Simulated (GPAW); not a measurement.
Mg2Ge (Fm-3m), treated twice.

The database entry behind the starting cell differs from later determinations by our own check (0.1 to 0.3 % short, probably kX units), so it need not match the best structure at ambient conditions.

It takes space group Fm-3m (No. 225, cubic). Conventional cell: a = 6.378 Å, b = 6.378 Å, c = 6.378 Å, α = 90.00°, β = 90.00°, γ = 90.00°. Nearest to Mg lie 4 Ge at 2.76 Å. Nearest to Ge lie 8 Mg at 2.76 Å. Farther neighbours are not listed.

```cif
data_structure
_symmetry_space_group_name_H-M 'P 1'
_symmetry_Int_Tables_number 1
_cell_length_a 4.5099
_cell_length_b 4.5099
_cell_length_c 4.5099
_cell_angle_alpha 60.000
_cell_angle_beta 60.000
_cell_angle_gamma 60.000
_cell_volume 64.86
loop_
_atom_site_label
_atom_site_type_symbol
_atom_site_fract_x
_atom_site_fract_y
_atom_site_fract_z
_atom_site_occupancy
Mg1 Mg 0.25000 0.25000 0.25000 1
Mg2 Mg 0.75000 0.75000 0.75000 1
Ge3 Ge 0.00000 0.00000 0.00000 1
```

The cell and positions come from the Crystallography Open Database and are kept as given unless a step says otherwise.

The first (GPAW, G0W0 on LDA, PAW, 4×4×4 mesh, 138 bands, screening to 96 eV, Godby-Needs plasmon pole) moved the gap on the mesh from 0.11 eV to 0.36 eV.

What gap does the second give (GPAW, G0W0 on LDA, PAW, 4×4×4 mesh, 138 bands, screening to 96 eV, full frequency, Hilbert transform)?

0.40 eV, that is +0.04 eV from the first. These two treatments agree here; that need not hold for other pole counts or grids.

These stock PAW sets were not made for GW; the filled d or f shell of Ge lies in the frozen core, which bears on start and correction.

In the G0W0 run levels were corrected at 2 k points alone, so a gap called «on the mesh» is the least over those, and an edge elsewhere would be missed.

Measured cost of this study's runs, whether or not they are used above (GPAW, LDA, Mg2Ge, 3 atoms, cutoff 450 eV), all on 4 MPI ranks of Arm Neoverse V1, shared host:

| run | k-mesh | bands | screening cutoff | frequencies | wall time |
| --- | --- | --- | --- | --- | --- |
| SCF | 6×6×6 | – | – | – | 4.8 s |
| states at fixed density | 4×4×4 | 308 | – | – | 10 s |
| G0W0 | 4×4×4 | 138 | 96 eV | plasmon pole | 37 s |
| G0W0 | 4×4×4 | 138 | 96 eV | full frequency | 67 s |

Each time is that of one step. Some steps read the files of earlier runs, which need not all be listed here.

[Paths, hosts, dates, memory and timing lines, banners, echoed tables and standing remarks are left out of the program output.]

[Logs are printed without paths, hosts, clocks, repeated set-up lines and the standing remarks that a program may print on its own settings, such as how far it seeks lower states.]

[Runs of the session that timed out or met a known fault of the program may be left out.]

[Hosts, paths, dates, database ids (printed as entryN), source tags and the programs' standing remarks are cut or masked in the printed files.]
